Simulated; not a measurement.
# Angle-resolved view of the (100) face of hcp Mg (8-atom slab)

Aim: the bands that angle-resolved photoemission would see on the (100) face of hcp Mg (8-atom slab), and the vacuum level.

Method: DFT, PBE, plane-wave PAW, default files, scalar-relativistic.

Most raw output is cut from this account.

### 1. The structure

It takes space group P6_3/mmc (No. 194, hexagonal). Conventional cell: a = 3.209 Å, b = 3.209 Å, c = 5.210 Å, α = 90.00°, β = 90.00°, γ = 120.00°. Mg has 12 Mg at 3.20 to 3.21 Å nearest.

### 2. The crystal that the slab is cut from

The crystal itself, as given and without relaxation, is the reference for what the surface changes.

input.yaml

```yaml
crystal:
  lattice:
    - [3.2093, 0.0, 0.0]
    - [-1.60465, 2.7793353284, 0.0]
    - [0.0, 0.0, 5.2103]
  atoms:
    - { symbol: Mg, position: [0.6666666667, 0.3333333333, 0.75] }
    - { symbol: Mg, position: [0.3333333333, 0.6666666667, 0.25] }
kpoints:
  mp_grid: { grid: [18, 18, 8] }
scf:
  occupations: { method: fermi_dirac, width: 0.05 }
  n_extra_bands: 12
hamiltonian:
  xc: pbe
  pseudopotentials: { kind: paw }
output:
  forces: true
  stress: true
  efg: { contact_densities: true }
  dos:
    projected: true
    de: 0.05
    e_range: [-30, 12]
    nscf_kmesh: { grid: [18, 18, 12] }
```

The run is started by

```sh
> dft run input.yaml --threads 4 --pin off --max-ram 8192MiB --backend cpu --events-out ev --progress --plain --runs-dir out
```

It took 3.5 s on 4 threads of Intel Xeon at 2.60GHz (Ice Lake), shared host; peak memory 0.49 GiB.

This step gave:

```
free energy                                    : -3847.6081 eV
energy at zero smearing                        : -3847.6044 eV
smearing term TS                               : 0.007473 eV
Fermi energy                                   : 5.556 eV
symmetry operations                            : 24
pressure                                       : -0.4529 GPa
zero of energy                                 : Fermi level
share of occupied states in no projected shell : 0.2749 of the occupied states in the window
DOS at the Fermi level                         : 0.7778 states/eV/cell
```

The spectra weight each projected shell by its atomic cross section (Dirac–Hartree–Slater) and angular factor, for linear light with the analyser at 54.7° from the polarisation. Broadening, on top of any smearing of the DOS itself: a Gaussian of 0.6 eV and a Lorentzian of 0.05 eV plus 0.08 times the binding energy (full widths), Fermi edge at 300 K. Curves are cut 10 eV under the photon energy, above any shell that the free atom's threshold puts out of reach, or at the lower edge of the window: 8.3 eV at 21.2 eV, 8.3 eV at 100 eV, 8.3 eV at 1486.7 eV, 8.3 eV at 2150 eV and 8.3 eV at 5414.7 eV. Dipole terms alone, which is rough above 3 keV; no background, satellites or final-state effects.

How the area divides among the shells (%):

```tsv
shell	21.2 eV	100 eV	1486.7 eV	2150 eV	5414.7 eV
Mg 3s	89.3	82.7	97.4	98.2	99.2
Mg 3p*	10.7	17.3	2.6	1.8	0.8
```

At the Fermi level the DOS is 0.78 states/eV a cell.

### 3. Relaxation

System of this step: Mg. The cell holds 8 atoms: 8 Mg. Its edges and angles: a = 3.209 Å, b = 5.210 Å, c = 23.264 Å, α = 90.0°, β = 90.0°, γ = 90.0°. It derives from Mg. How the cell was made: stoichiometric; both faces alike. Regions: L1, 1 atom (1 Mg); L2, 1 atom (1 Mg); L3, 1 atom (1 Mg); mid, 2 atoms (2 Mg); rest, 3 atoms (3 Mg). Vacuum lies along c.

The cut or typed positions aren't at rest, and spectra shift with geometry, so the relaxation comes first. 2 atoms are held to stand for the bulk.

input.yaml

```yaml
crystal:
  lattice:
    - [3.2093, 0.0, 0.0]
    - [0.0, 5.2103, 0.0]
    - [0.0, 0.0, 23.2644510946]
  atoms:
    - { symbol: Mg, position: [1.0, 0.25, 0.699111749] }
    - { symbol: Mg, position: [0.5, 0.75, 0.659289399] }
    - { symbol: Mg, position: [0.5, 0.25, 0.5796447] }
    - { symbol: Mg, position: [0.0, 0.75, 0.53982235] }
    - { symbol: Mg, position: [0.0, 0.25, 0.46017765] }
    - { symbol: Mg, position: [0.5, 0.75, 0.4203553] }
    - { symbol: Mg, position: [0.5, 0.25, 0.340710601] }
    - { symbol: Mg, position: [1.0, 0.75, 0.300888251] }
kpoints:
  mp_grid: { grid: [10, 6, 1] }
scf:
  occupations: { method: fermi_dirac, width: 0.05 }
  n_extra_bands: 8
hamiltonian:
  xc: pbe
  pseudopotentials: { kind: paw }
output:
  forces: true
  write_potential: true
  volumetric_format: []
relax:
  f_tol: 0.03
  max_steps: 45
  constraints: [{ sites: [3, 4] }]
```

Run time: 12 s. Hardware: 4 threads; peak memory 0.92 GiB.

Relaxation path:

```tsv
step	energy less that of the first step (eV)	largest force component (eV/Å)
1	0.0000	0.1083
2	-0.0137	0.0545
3	-0.0167	0.0049
```

The run keeps the 8 symmetry operations that it works with, so distortions that break them were not tested.

The atoms that moved most (Å):

```tsv
atom	dx	dy	dz	length
Mg1	0.000	0.000	-0.099	0.099
Mg8	0.000	0.000	0.099	0.099
Mg2	0.000	0.000	0.048	0.048
Mg7	0.000	0.000	-0.048	0.048
Mg3	0.000	0.000	-0.045	0.045
Mg6	0.000	0.000	0.045	0.045
```

Numbers from this step:

```yaml
free_energy: -15389.1749 eV
energy_at_zero_smearing: -15389.1618 eV
smearing_term_ts: 0.02624 eV
fermi_energy: 0.8809 eV
symmetry_operations: 8
work_function_upper_face: 3.564 eV
work_function_lower_face: 3.564 eV
```

The relaxation ends 2.1 meV an atom lower, with a largest force component of 0.0049 eV/Å on the free atoms.

### 4. Layer-resolved bands, DOS and potential

The main run: bands along the zone's path, each state's share in the top and middle regions, the DOS and the planar potential.

input.yaml

```yaml
crystal:
  lattice:
    - [3.2093, 0.0, 0.0]
    - [0.0, 5.2103, 0.0]
    - [0.0, 0.0, 23.2644510946]
  atoms:
    - { symbol: Mg, position: [1.0, 0.25, 0.6948361385] }
    - { symbol: Mg, position: [0.5, 0.75, 0.6613315637] }
    - { symbol: Mg, position: [0.5, 0.25, 0.5777217213] }
    - { symbol: Mg, position: [0.0, 0.75, 0.53982235] }
    - { symbol: Mg, position: [0.0, 0.25, 0.46017765] }
    - { symbol: Mg, position: [0.5, 0.75, 0.4222782787] }
    - { symbol: Mg, position: [0.5, 0.25, 0.3386684363] }
    - { symbol: Mg, position: [1.0, 0.75, 0.3051638615] }
kpoints:
  mp_grid: { grid: [12, 8, 1] }
scf:
  occupations: { method: fermi_dirac, width: 0.05 }
  n_extra_bands: 12
hamiltonian:
  xc: pbe
  pseudopotentials: { kind: paw }
output:
  forces: true
  write_potential: true
  volumetric_format: []
  efg: { contact_densities: true }
  dos:
    projected: true
    de: 0.05
    e_range: [-30, 12]
    method: { smearing: { sigma: 0.15, scheme: gaussian } }
  eigenstates:
    kpoints:
      - [0.5, 0.0, 0.0]
      - [0.46428571, 0.0, 0.0]
      - [0.42857143, 0.0, 0.0]
      - [0.39285714, 0.0, 0.0]
      - [0.35714286, 0.0, 0.0]
      - [0.32142857, 0.0, 0.0]
      # [... 40 more points ...]
      - [0.5, 0.1, 0.0]
      - [0.5, 0.05, 0.0]
    e_range: [-8.0, 4.0]
    unfold:
      supercell_matrix: [[1, 0, 0], [0, 1, 0], [0, 0, 1]]
      layers:
        axis: 3
        edges: [0.133228, 0.380473, 0.42469, 0.57531, 0.619526, 0.866772]
```

Elapsed: 15 s, on 4 threads; peak memory 1.2 GiB.

This step gave:

```
free energy                                    : -15389.1427 eV
energy at zero smearing                        : -15389.1291 eV
smearing term TS                               : 0.02733 eV
Fermi energy                                   : 0.8537 eV
share of occupied states in no projected shell : 0.26 of the occupied states in the window
DOS at the Fermi level                         : 3.560 states/eV/cell
work function, upper face                      : 3.552 eV
work function, lower face                      : 3.552 eV
```

A(k,E), total over k along the path and E. Zero: Fermi level.

Values in eV⁻¹, 12 rows by 16 columns, each cell a mean:
```
5.0 2.9 2.9 2.0 1.2 2.0 2.2 1.0 0.5 1.7 2.2 2.1 2.2 3.4 3.2 4.4
2.6 2.2 2.5 1.8 2.1 1.7 1.6 1.3 1.7 0.6 2.0 3.4 3.0 2.3 2.3 3.6
1.7 4.0 3.1 2.6 2.3 2.5 1.3 0.6 0.2 0.9 1.8 3.1 2.2 2.9 3.5 1.2
1.4 2.3 3.0 2.3 2.1 1.6 1.0 1.4 2.0 1.3 0.9 2.3 2.8 2.9 2.0 1.3
1.6 1.5 1.2 3.0 3.4 1.9 1.5 1.1 0.4 1.5 1.5 1.8 4.6 3.5 2.1 2.0
2.0 0.6 0.7 0.3 0.7 1.4 1.0 1.4 1.9 0.8 1.3 2.0 3.4 2.9 2.1 1.8
1.8 0.9 0.5 1.0 0.9 1.5 2.0 1.1 0.9 1.9 1.7 2.3 0.4 1.0 2.1 2.5
0.9 0.9 0.9 0.2 0.3 0.3 1.2 1.8 1.6 1.5 2.5 0.9 0.1 0.1 0.2 0.3
0.1 1.2 0.8 1.0 1.0 1.0 1.1 2.1 2.4 2.6 1.1 0.1 0.0 0.0 0.0 0.1
0.0 0.3 1.3 1.1 0.9 1.0 1.2 1.5 1.7 0.5 0.1 0.0 0.0 0.0 0.0 0.0
0.0 0.0 0.3 1.1 1.2 1.2 1.0 0.2 0.1 0.1 0.0 0.0 0.0 0.0 0.0 0.0
0.0 0.0 0.0 0.1 0.1 0.1 0.1 0.0 0.0 0.0 0.0 0.0 0.0 0.0 0.0 0.0
```
Columns: k along the path (Å⁻¹) from 0 to 3.16 (not evenly spaced); rows upwards: E (eV) from -7.7 to 2.86.

A(k,E), top over k along the path and E. Zero: Fermi level.

Values in eV⁻¹, 12 rows by 16 columns, each cell a mean:
```
1.24 0.83 0.80 0.54 0.34 0.62 0.63 0.30 0.18 0.54 0.60 0.64 0.65 1.01 1.02 1.16
0.59 0.68 0.75 0.55 0.63 0.51 0.40 0.43 0.55 0.18 0.45 1.04 0.86 0.70 0.67 0.76
0.39 1.01 0.92 0.86 0.78 0.72 0.41 0.18 0.07 0.29 0.53 0.77 0.65 0.81 0.86 0.30
0.40 0.50 0.65 0.63 0.64 0.42 0.27 0.44 0.62 0.40 0.23 0.52 0.82 0.77 0.39 0.33
0.49 0.33 0.25 0.60 0.73 0.57 0.46 0.31 0.11 0.40 0.41 0.50 1.21 0.85 0.67 0.64
0.54 0.16 0.19 0.07 0.15 0.33 0.33 0.40 0.52 0.23 0.40 0.58 0.55 0.66 0.63 0.55
0.37 0.27 0.14 0.27 0.24 0.34 0.52 0.33 0.27 0.59 0.51 0.49 0.07 0.14 0.30 0.41
0.15 0.28 0.29 0.06 0.08 0.07 0.25 0.55 0.49 0.46 0.57 0.14 0.02 0.02 0.03 0.04
0.02 0.23 0.25 0.33 0.33 0.33 0.33 0.50 0.65 0.50 0.16 0.02 0.01 0.01 0.01 0.01
0.01 0.05 0.24 0.32 0.27 0.29 0.33 0.26 0.23 0.07 0.02 0.01 0.01 0.01 0.01 0.01
0.00 0.01 0.04 0.15 0.21 0.18 0.13 0.03 0.02 0.01 0.01 0.00 0.00 0.00 0.00 0.00
0.00 0.00 0.01 0.01 0.02 0.02 0.01 0.01 0.01 0.01 0.00 0.00 0.00 0.00 0.00 0.00
```
Columns: k along the path (Å⁻¹) from 0 to 3.16 (not evenly spaced); rows upwards: E (eV) from -7.7 to 2.86.

A(k,E), middle over k along the path and E. Zero: Fermi level.

Ten even steps from '0' (0.00 eV⁻¹) to '9' (2.47 eV⁻¹), each cell a mean:
```
653342111011110000121031141247
644213210122211113331222312435
511312122112212210022414213146
131252211212000000006141242340
146323211131100000022542345410
214631233332010001100126421443
121643111220001210002522325200
122135432310110000021062284100
212002455212110001310244622333
121100012311002332002229521000
130010000120111000022133641111
211001100021220000320140046421
401100111123112233102400001356
110110000001112210014200000000
021011000000331001142000000000
002000111112122212520000000000
000200000000013565100000000000
000120000000013210000000000000
000013100001220000000000000000
000000233332000000000000000000
000000000000000000000000000000
000000000000000000000000000000
```
Columns: k along the path (Å⁻¹) from 0 to 3.16 (not evenly spaced); rows upwards: E (eV) from -7.7 to 2.86.

Peaks of A(k,E) at the labelled points: for each region the eleven nearest the zero at most, each over 6 % of that point's highest, and the highest may be left out; weight and spread sum the levels within three half widths or 0.3 eV, so near peaks share levels. Peaks of the spectral function, the first 40 of 88 rows:

```tsv
point	weight on	E (eV)	A (1/eV)	weight near the peak	rms spread of levels (eV)
X	total	-3.06	6.503	2	0.005
X	total	-2.36	5.578	2	0.043
X	total	-1.34	4.121	2	0.089
X	total	-1.18	4.109	2	0.089
X	total	0.16	4.199	2	0.083
X	total	0.3	4.193	2	0.083
X	total	1.92	10.76	4	0.059
X	total	2.68	7.85	4	0.116
X	top	-3.06	0.81	0.24	0.005
X	top	-2.36	1.697	0.616	0.043
X	top	-1.34	1.33	0.653	0.089
X	top	-1.18	1.338	0.653	0.089
X	top	0.16	1.053	0.508	0.083
X	top	0.3	1.08	0.508	0.083
X	top	1.94	2.131	0.836	0.062
X	top	2.46	1.667	0.975	0.126
X	top	2.7	1.799	0.975	0.126
X	middle	-3.06	3.406	1.066	0.005
X	middle	-2.34	0.751	0.245	0.043
X	middle	-1.34	1.334	0.644	0.089
X	middle	-1.18	1.303	0.644	0.089
X	middle	0.16	1.301	0.623	0.083
X	middle	0.3	1.314	0.623	0.083
X	middle	1.9	4.246	1.455	0.047
X	middle	2.66	2.838	1.192	0.089
Γ	total	-3.2	3.248	1	0
Γ	total	-1.44	6.599	2	0.003
Γ	total	-1	4.194	2	0.105
Γ	total	-0.8	4.115	2	0.105
Γ	total	-0.22	3.669	1	0
Γ	total	0.28	5.414	2	0.049
Γ	total	0.96	3.478	1	0
Γ	total	1.76	4.733	2	0.063
Γ	total	1.8	4.728	2	0.063
Γ	total	2.8	3.446	1	0
Γ	top	-5.92	1.009	0.311	0
Γ	top	-4.78	1.052	0.327	0
Γ	top	-3.2	0.858	0.265	0
Γ	top	-1.46	1.395	0.422	0.003
Γ	top	-0.8	1.153	0.426	0.092
```

The DOS has structure finer than the step of the table below, so its rows give means over 0.5 eV, whole bins alone (the curve runs from -8.47 to 2.83 eV). Peaks (eV: height): total -4.28: 2.61, -2.77: 3.46, -0.97: 4.46, -0.17: 4.22, 0.82: 5.12, 1.93: 5.88, 2.73: 5.53; Mg 3s -5.47: 1.50, -4.28: 2.52, -3.58: 2.35, -2.77: 3.08, -2.08: 2.45, -0.97: 2.29, 0.82: 1.69; Mg 3p* 0.82: 3.42, 1.93: 5.05, 2.73: 4.93.

* holds the states left over by the projection beside any projected weight of its own. The DOS by E, zero at the Fermi level; means over each step; values in states/eV/cell:

```tsv
E (eV)	total	Mg 3s	Mg 3p*
-7.5	0	0	0
-7.0	0.0198	0.0197	5.8e-5
-6.5	0.532	0.530	0.00178
-6.0	0.949	0.942	0.00653
-5.5	1.38	1.36	0.0156
-5.0	1.61	1.58	0.0289
-4.5	2.05	1.99	0.0636
-4.0	2.03	1.94	0.0918
-3.5	2.28	2.12	0.161
-3.0	2.90	2.62	0.279
-2.5	2.70	2.30	0.408
-2.0	3.00	2.33	0.673
-1.5	3.18	2.04	1.13
-1.0	3.96	2.01	1.96
-0.5	3.44	1.24	2.21
0.0	3.87	1.24	2.63
0.5	3.87	1.12	2.75
1.0	4.53	1.30	3.23
1.5	3.86	0.723	3.14
2.0	5.33	0.740	4.59
2.5	4.78	0.560	4.22
```

Sums over each group's atoms; a table of it gives point samples, which can step over narrow peaks. The DOS of the group by E, zero at the Fermi level; values in states/eV:

```tsv
E (eV)	other layers: Mg 3s	middle: Mg 3s	layer 1: Mg 3s	layer 3: Mg 3s	layer 2: Mg 3s
-7.5	0	0	0	0	0
-7.0	0.00184	0.00261	2.3e-4	0.00117	4.4e-4
-6.5	0.159	0.226	0.0202	0.101	0.0377
-6.0	0.254	0.258	0.0456	0.136	0.0728
-5.5	0.526	0.342	0.120	0.236	0.171
-5.0	0.639	0.419	0.157	0.292	0.190
-4.5	0.718	0.550	0.256	0.193	0.270
-4.0	0.674	0.558	0.280	0.178	0.216
-3.5	0.801	0.526	0.235	0.237	0.328
-3.0	1.01	0.637	0.386	0.315	0.306
-2.5	0.877	0.443	0.345	0.277	0.255
-2.0	0.910	0.572	0.289	0.277	0.345
-1.5	0.780	0.466	0.262	0.238	0.280
-1.0	0.798	0.591	0.285	0.278	0.235
-0.5	0.450	0.247	0.177	0.162	0.111
0.0	0.471	0.236	0.170	0.146	0.155
0.5	0.397	0.249	0.154	0.118	0.125
1.0	0.487	0.297	0.184	0.131	0.172
1.5	0.255	0.160	0.0929	0.0766	0.0852
2.0	0.301	0.165	0.132	0.0716	0.0975
2.5	0.210	0.131	0.0704	0.0602	0.0799
```

This run's widths, added to any smearing of the DOS itself: Gaussian 0.2 eV, Lorentzian 0.2 eV plus 0.05 an eV of depth. Table of intensity by binding energy, zero at the Fermi level; values in % of the maximum within 13 eV:

```tsv
binding energy (eV)	21.2 eV	60 eV	1486.7 eV	5414.7 eV	8047.8 eV
-1.0	3.10	3.19	2.73	2.65	2.64
-0.5	6.17	6.64	5.22	5.00	4.97
0.0	41.3	47.8	32.0	29.9	29.6
0.5	71.2	81.2	56.4	53.0	52.5
1.0	94.9	99.2	82.5	79.7	79.3
1.5	90.6	89.1	83.8	82.3	82.1
2.0	94.8	88.3	91.8	91.1	91.0
2.5	92.6	84.4	91.5	91.2	91.2
3.0	96.5	86.1	96.8	96.8	96.8
3.5	82.0	72.1	82.8	83.1	83.1
4.0	75.7	65.9	77.0	77.3	77.3
4.5	71.8	61.9	73.4	73.7	73.8
5.0	58.6	49.4	60.3	60.7	60.8
5.5	48.6	40.4	50.2	50.6	50.7
6.0	34.6	28.1	36.0	36.3	36.3
6.5	20.2	16.0	21.0	21.2	21.3
7.0	7.31	5.92	7.58	7.64	7.65
7.5	3.45	2.87	3.54	3.57	3.57
8.0	2.19	1.85	2.24	2.25	2.25
```

Maxima picked by a test of local sharpness, so broad peaks and shoulders can be missing; peaks within 0.45 eV of a curve's cut are left out. Valence peaks, by row:

```tsv
photon energy (eV)	binding energy (eV)	height (% of the maximum within 13 eV)	main shell	its share (%)
21.2	4.2	78.31	Mg 3s	98.62
21.2	2.85	100	Mg 3s	96.38
21.2	2.1	95.29	Mg 3s	92.86
21.2	1.05	96.03	Mg 3s	80.1
21.2	0.3	70.27	Mg 3s	67.88
60	4.2	67.86	Mg 3s	97.14
60	2.8	89.61	Mg 3s	92.48
60	2	88.38	Mg 3s	85.01
60	1.05	100	Mg 3s	65.76
60	0.3	81.22	Mg 3s	50.22
1487	4.25	79.86	Mg 3s	99.68
1487	2.85	100	Mg 3s	99.12
1487	2.15	92.8	Mg 3s	98.3
1487	1.1	84.21	Mg 3s	94.65
5415	4.25	80.22	Mg 3s	99.91
5415	2.85	100	Mg 3s	99.75
5415	2.15	92.26	Mg 3s	99.5
8048	4.25	80.27	Mg 3s	99.94
8048	2.85	100	Mg 3s	99.83
8048	2.15	92.19	Mg 3s	99.66
```

The planar mean, electrostatic potential oscillates, so the rows of the table below give means over windows of 1 Å about each position, cut where the curve ends. Its maxima inside the range that stand out by 2 % of the span (Å: eV): 8.9: 0.0600, 11.6: -0.222, 14.4: 0.0600. Its minima: 7.4: -7.79, 10.6: -6.89, 12.7: -6.89, 15.8: -7.79.

From the Fermi level. Table of planar mean, electrostatic potential by z; means over each step:

z (Å), planar mean, electrostatic potential (eV) and a bar from the least value:
```
        0       3.55 ##############################
        1       3.55 ##############################
        2       3.55 ##############################
        3       3.55 ##############################
        4       3.53 ##############################
        5       3.30 #############################
        6       1.55 ########################
        7      -5.62 ####
        8      -5.51 ####
        9      -0.97 #################
       10      -6.34 ##
       11      -4.05 ########
       12      -2.35 #############
       13      -6.76 #
       14      -2.19 ##############
       15      -3.63 ##########
       16      -6.98 
       17       0.17 ####################
       18       3.11 #############################
       19       3.50 ##############################
       20       3.55 ##############################
       21       3.55 ##############################
       22       3.55 ##############################
       23       3.55 ##############################
```

Shapes are the site's partial DOS without matrix elements, which overweights lines from ligand s bands. Intensity, Mg L2,3 against emission energy less the core level's binding energy, zero at the Fermi level; read off at these points:

```tsv
emission energy less the core level's binding energy (eV)	intensity, Mg L2,3 (% of the unpolarised maximum)
-8.25	1.07
-8.00	1.34
-7.75	1.77
-7.50	2.60
-7.25	4.36
-7.00	7.83
-6.75	13.5
-6.50	20.9
-6.25	29.2
-6.00	37.6
-5.75	45.4
-5.50	51.9
-5.25	57.5
-5.00	63.4
-4.75	69.9
-4.50	76.1
-4.25	80.2
-4.00	81.9
-3.75	83.6
-3.50	87.4
-3.25	93.1
-3.00	98.3
-2.75	99.9
-2.50	98.3
-2.25	96.1
-2.00	93.8
-1.75	90.6
-1.50	87.3
-1.25	83.9
-1.00	77.9
-0.75	68.2
-0.50	56.8
-0.25	44.1
0.00	28.8
0.25	14.1
0.50	5.13
0.75	1.73
1.00	0.872
1.25	0.662
```

Shapes are the site's partial DOS without matrix elements, which overweights lines from ligand s bands. Emission peaks, by row:

```tsv
line	energy (eV)	height (%)
Mg L2,3	-2.8	100
```

Broadened DOS, unweighted empty DOS against E, zero at the Fermi level; read off at these points:

```tsv
E (eV)	broadened DOS, unweighted empty DOS (states/eV/cell)
-0.93	2.9e-5
-0.72	0.00133
-0.62	0.00656
-0.42	0.0880
-0.33	0.241
-0.12	1.05
-0.03	1.70
0.17	2.95
0.28	3.34
0.47	3.83
0.57	4.07
0.78	4.47
0.88	4.52
1.07	4.32
1.18	4.14
1.38	3.92
1.48	3.98
1.68	4.55
1.77	4.88
1.98	5.18
2.08	5.11
2.27	4.85
```

The spectra weight each projected shell by its atomic cross section (Dirac–Hartree–Slater) and angular factor, for unpolarised light with the analyser at 60° from the beam. Broadening, on top of any smearing of the DOS itself: a Gaussian of 0.2 eV and a Lorentzian of 0.2 eV plus 0.05 times the binding energy (full widths), Fermi edge at 20 K. Each atom is damped by exp[−depth/(λ cos θ)], θ = 30° from the normal, λ from the universal curve. Curves are cut 10 eV under the photon energy, above any shell that the free atom's threshold puts out of reach, or at the lower edge of the window: 8.5 eV at 21.2 eV, 8.5 eV at 60 eV, 8.5 eV at 1486.7 eV, 8.5 eV at 5414.7 eV and 8.5 eV at 8047.8 eV. A star in tables and legends marks shells that hold the states left over by the projection (26.0 % of the filled ones), a stand-in for orbitals that the files don't project on. Dipole terms alone, which is rough above 3 keV; no background, satellites or final-state effects.

(Continued in part 2 of 2.)

[Logs are printed without paths, hosts, clocks, repeated set-up lines and the standing remarks that a program may print on its own settings, such as how far it seeks lower states.]

[Hosts, paths, dates, database ids (printed as entryN), source tags and the programs' standing remarks are cut or masked in the printed files.]

[Maps of the electrostatic potential energy from the program leave out the sawtooth potential of an applied field or a dipole correction, so their vacuum need not be flat; work functions include it.]
